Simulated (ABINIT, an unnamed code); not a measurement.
**MgO (P6_3mc): G0W0 on several meshes in ABINIT**

How does the mesh move the gap of MgO (P6_3mc)?

Program: ABINIT 10.8.3. Level of theory: PBEsol and many-body steps on it, plane waves. Results are calculated unless marked as measured.

Report form: the programs' logs are mostly left out.

**1. Set-up**

The structure is hexagonal, space group P6_3mc (No. 186). Conventional cell: a = 3.308 Å, b = 3.308 Å, c = 4.983 Å, α = 90.00°, β = 90.00°, γ = 120.00°. Nearest to Mg lie 4 O at 1.97 to 1.99 Å. Nearest to O lie 4 Mg at 1.97 to 1.99 Å. Farther neighbours and most contacts between anions are not listed.

Structure file:

```cif
data_structure
_symmetry_space_group_name_H-M 'P6_3mc'
_symmetry_Int_Tables_number 186
_cell_length_a 3.3078
_cell_length_b 3.3078
_cell_length_c 4.9829
_cell_angle_alpha 90.000
_cell_angle_beta 90.000
_cell_angle_gamma 120.000
_cell_volume 47.22
loop_
_atom_site_label
_atom_site_type_symbol
_atom_site_symmetry_multiplicity
_atom_site_Wyckoff_symbol
_atom_site_fract_x
_atom_site_fract_y
_atom_site_fract_z
_atom_site_occupancy
Mg1 Mg 2 b 0.33333 0.66667 0.00216 1
O1 O 2 b 0.33333 0.66667 0.40244 1
```

The cell and positions are those that the Materials Project relaxed with its own functionals (PBE, PBE+U or r2SCAN), kept fixed. This is not the form that MgO usually takes at ambient conditions.

**2. Empty states on the mesh, 3×3×2 mesh, 164 bands**

This step: ABINIT 10.8.3; DFT, PBEsol, plane waves, norm-conserving pseudopotentials.

The sums over transitions need many empty states on a uniform mesh; this step solves for them.

run.abi reads:

```
acell 3*1.0 Angstrom
rprim 
  3.307786986490 0.000000000027 0.000000000000
  -1.653893493269 2.864627560595 0.000000000000
  0.000000000000 0.000000000000 4.982881670000
ntypat 2
znucl 12 8
natom 4
typat 1 1 2 2
xred 
  0.333333333333 0.666666666667 0.002159740000
  0.666666666667 0.333333333333 0.502159740000
  0.333333333333 0.666666666667 0.402440260000
  0.666666666667 0.333333333333 0.902440260000
pp_dirpath "pseudos"
pseudos "Mg.upf, O.upf"
ecut 38
ngkpt 3 3 2
nshiftk 1
shiftk 0 0 0
kptopt 1
chksymbreak 0
irdden 1
istwfk *1
nband 164
prtvol 0
optdriver 6
gwr_task "HDIAGO"
paral_kgb 0
occopt 1
indata_prefix "in"
outdata_prefix "out"
tmpdata_prefix "tmp"
```

Command:

```console
$ OMP_NUM_THREADS=1 mpirun -n 4 abinit run.abi > log
```

Run time: 62 s. Hardware: 4 MPI ranks of Arm Neoverse V1, shared host; peak memory 3 GiB.

This step gave:

* gap: 3.365 eV
* k of the valence top: 0, 0, 0
* k of the conduction bottom: 0, 0, 0
* least direct gap: 3.365 eV
* k points computed: 6
* lowest point of the top converged band, above the valence top: 109.8746 eV

On this mesh the gap is 3.365 eV.

The density comes from a self-consistent run that is not shown.

**3. Screening, 3×3×2 mesh, 73 bands, screening to 141.5 eV**

The RPA dielectric matrix is built and inverted for each q.

This step: RPA screening on PBEsol, plane waves, norm-conserving pseudopotentials.

run.abi, as its differences from that of step 2:

```diff
@@ -22,10 +22,11 @@
 chksymbreak 0
-irdden 1
 istwfk *1
-nband 164
-prtvol 0
-optdriver 6
-gwr_task "HDIAGO"
-paral_kgb 0
 occopt 1
+irdwfk 1
+optdriver 3
+nband 73
+ecuteps 5.2
+inclvkb 2
+awtr 1
+symchi 1
 indata_prefix "in"
```

Run time: 9 s. Hardware: 4 MPI ranks; peak memory 0.54 GiB.

This step gave:

| Item | Value |
| --- | --- |
| ε∞ with local fields, on this mesh, along the program's q direction | 3.151 |
| the same without local fields | 3.392 |
| plasma frequency | 30.57 eV |
| plane waves in the screening matrix | 183 |

Local fields lower ε∞ by 7 %. On a Γ-centred mesh this coarse the value itself is usually too large, while a short band sum pulls it down.

**4. 3×3×2**

The self-energy is evaluated for the states that the input lists, and the levels follow from it, in one-shot runs by the linearised quasiparticle equation.

This step: G0W0 on PBEsol, plane waves, norm-conserving pseudopotentials.

run.abi, as its differences from that of step 3:

```diff
@@ -25,8 +25,15 @@
 irdwfk 1
-optdriver 3
+optdriver 4
 nband 73
+gwcalctyp 0
+ecutsigx 38
+symsigma 1
+nkptgw 1
+kptgw 
+  0.0000000000 0.0000000000 0.0000000000
+bdgw 
+  14 18
 ecuteps 5.2
-inclvkb 2
-awtr 1
-symchi 1
+irdscr 1
+ppmodel 1
 indata_prefix "in"
```

Wall time 3.3 s (4 MPI ranks); peak memory 0.47 GiB.

This step gave:

| Property | Result |
| --- | --- |
| G0W0 gap on the points computed | 5.313 eV |
| starting gap on the mesh | 3.365 eV |
| k of the valence top | 0, 0, 0 |
| k of the conduction bottom | 0, 0, 0 |
| Z at the valence top | 0.791 |
| Z at the conduction bottom | 0.852 |
| least direct G0W0 gap on the computed points | 5.313 eV |

The gap on the mesh goes from 3.36 eV to 5.31 eV, a correction of +1.95 eV.

**5. Empty states on the mesh, 6×6×4 mesh, 79 bands**

This step: DFT, PBEsol, plane waves, norm-conserving pseudopotentials.

run.abi, as its differences from that of step 4:

```diff
@@ -17,3 +17,3 @@
 ecut 38
-ngkpt 3 3 2
+ngkpt 6 6 4
 nshiftk 1
@@ -22,18 +22,10 @@
 chksymbreak 0
+iscf -2
+irdden 1
 istwfk *1
-occopt 1
-irdwfk 1
-optdriver 4
-nband 73
-gwcalctyp 0
-ecutsigx 38
-symsigma 1
-nkptgw 1
-kptgw 
-  0.0000000000 0.0000000000 0.0000000000
-bdgw 
-  14 18
-ecuteps 5.2
-irdscr 1
-ppmodel 1
+nband 79
+nbdbuf 6
+tolwfr 1e-09
+nstep 60
+prtvol 0
 indata_prefix "in"
```

Elapsed: 34 s, on 4 MPI ranks; peak memory 0.34 GiB.

Numbers from this step:

| Property | Result |
| --- | --- |
| gap | 3.365 eV |
| k of the valence top | 0, 0, 0 |
| k of the conduction bottom | 0, 0, 0 |
| least direct gap | 3.365 eV |
| k points computed | 21 |
| lowest point of the top converged band, above the valence top | 59.3627 eV |

On this mesh the gap is 3.365 eV.

**6. Screening, 6×6×4 mesh, 73 bands, screening to 141.5 eV**

This step: RPA screening on PBEsol, plane waves, norm-conserving pseudopotentials.

run.abi, as its differences from that of step 5:

```diff
@@ -22,10 +22,11 @@
 chksymbreak 0
-iscf -2
-irdden 1
 istwfk *1
-nband 79
-nbdbuf 6
-tolwfr 1e-09
-nstep 60
-prtvol 0
+occopt 1
+irdwfk 1
+optdriver 3
+nband 73
+ecuteps 5.2
+inclvkb 2
+awtr 1
+symchi 1
 indata_prefix "in"
```

Elapsed: 2.5 min, on 4 MPI ranks; peak memory 1.3 GiB.

Numbers from this step:

- ε∞ with local fields, on this mesh, along the program's q direction: 2.883
- the same without local fields: 3.111
- plasma frequency: 30.57 eV
- plane waves in the screening matrix: 183

**7. 6×6×4**

This step: G0W0 on PBEsol, plane waves, norm-conserving pseudopotentials.

run.abi, as its differences from that of step 6:

```diff
@@ -25,8 +25,15 @@
 irdwfk 1
-optdriver 3
+optdriver 4
 nband 73
+gwcalctyp 0
+ecutsigx 38
+symsigma 1
+nkptgw 1
+kptgw 
+  0.0000000000 0.0000000000 0.0000000000
+bdgw 
+  14 18
 ecuteps 5.2
-inclvkb 2
-awtr 1
-symchi 1
+irdscr 1
+ppmodel 1
 indata_prefix "in"
```

The job ended after 6.4 s (4 MPI ranks; peak memory 1 GiB; 25 s of CPU time).

Numbers from this step:

```yaml
g0w0_gap_on_the_points_computed: 5.383 eV
starting_gap_on_the_mesh: 3.365 eV
k_of_the_valence_top: 0, 0, 0
k_of_the_conduction_bottom: 0, 0, 0
z_at_the_valence_top: 0.791
z_at_the_conduction_bottom: 0.855
least_direct_g0w0_gap_on_the_computed_points: 5.383 eV
```

Against G0W0 in ABINIT (3×3×2 mesh, 73 bands, screening to 141.5 eV, Godby-Needs plasmon pole), the gap moves by +0.070 eV.

**8. The runs together**

Times are wall times on 4 MPI ranks of Arm Neoverse V1, shared host, good to a factor of about two. A run's time includes the screening step that it read.

```
  run   mesh  bands  screening cutoff (eV)  DFT gap (eV)  gap on the mesh (eV)  direct (eV)  ε∞ used     time
3×3×2  3×3×2     73                  141.5         3.365                 5.313        5.313     3.15     12 s
6×6×4  6×6×4     73                  141.5         3.365                 5.383        5.383     2.88  2.6 min
```

**9. Outcome**

* 3×3×2: 5.313 eV
* 6×6×4: 5.383 eV
* known limits: not at the basis limit; coarse k mesh

In words: 6×6×4: +0.070 eV against 3×3×2. Bands and cutoff are finite, so the gap is not at the basis limit. The miss can reach some tenths of an eV and take either sign; the mesh is an error of its own. In the G0W0 runs levels were corrected at 1 k point alone, so a gap called «on the mesh» is the least over those, and an edge elsewhere would be missed. The 3×3×2 mesh is coarse for this cell, which bears on the long-range parts of exchange and screening.

[Paths, hosts, dates, memory and timing lines, banners, echoed tables and standing remarks are left out of the program output.]

[Logs are printed without paths, hosts, clocks, repeated set-up lines and the standing remarks that a program may print on its own settings, such as how far it seeks lower states.]

[Runs of the session that timed out or met a known fault of the program may be left out.]

[Hosts, paths, dates, database ids (printed as entryN), source tags and the programs' standing remarks are cut or masked in the printed files.]

[G0W0 gaps are taken among the corrected bands and points alone; a level outside them can change the order at an edge.]

[Where the unnamed code stands beside ABINIT at settings called matched, ABINIT's density can come from a denser mesh and the files from another edition; pairs whose starting gaps differed by over 0.03 eV were left out, so agreement reads better than it is.]
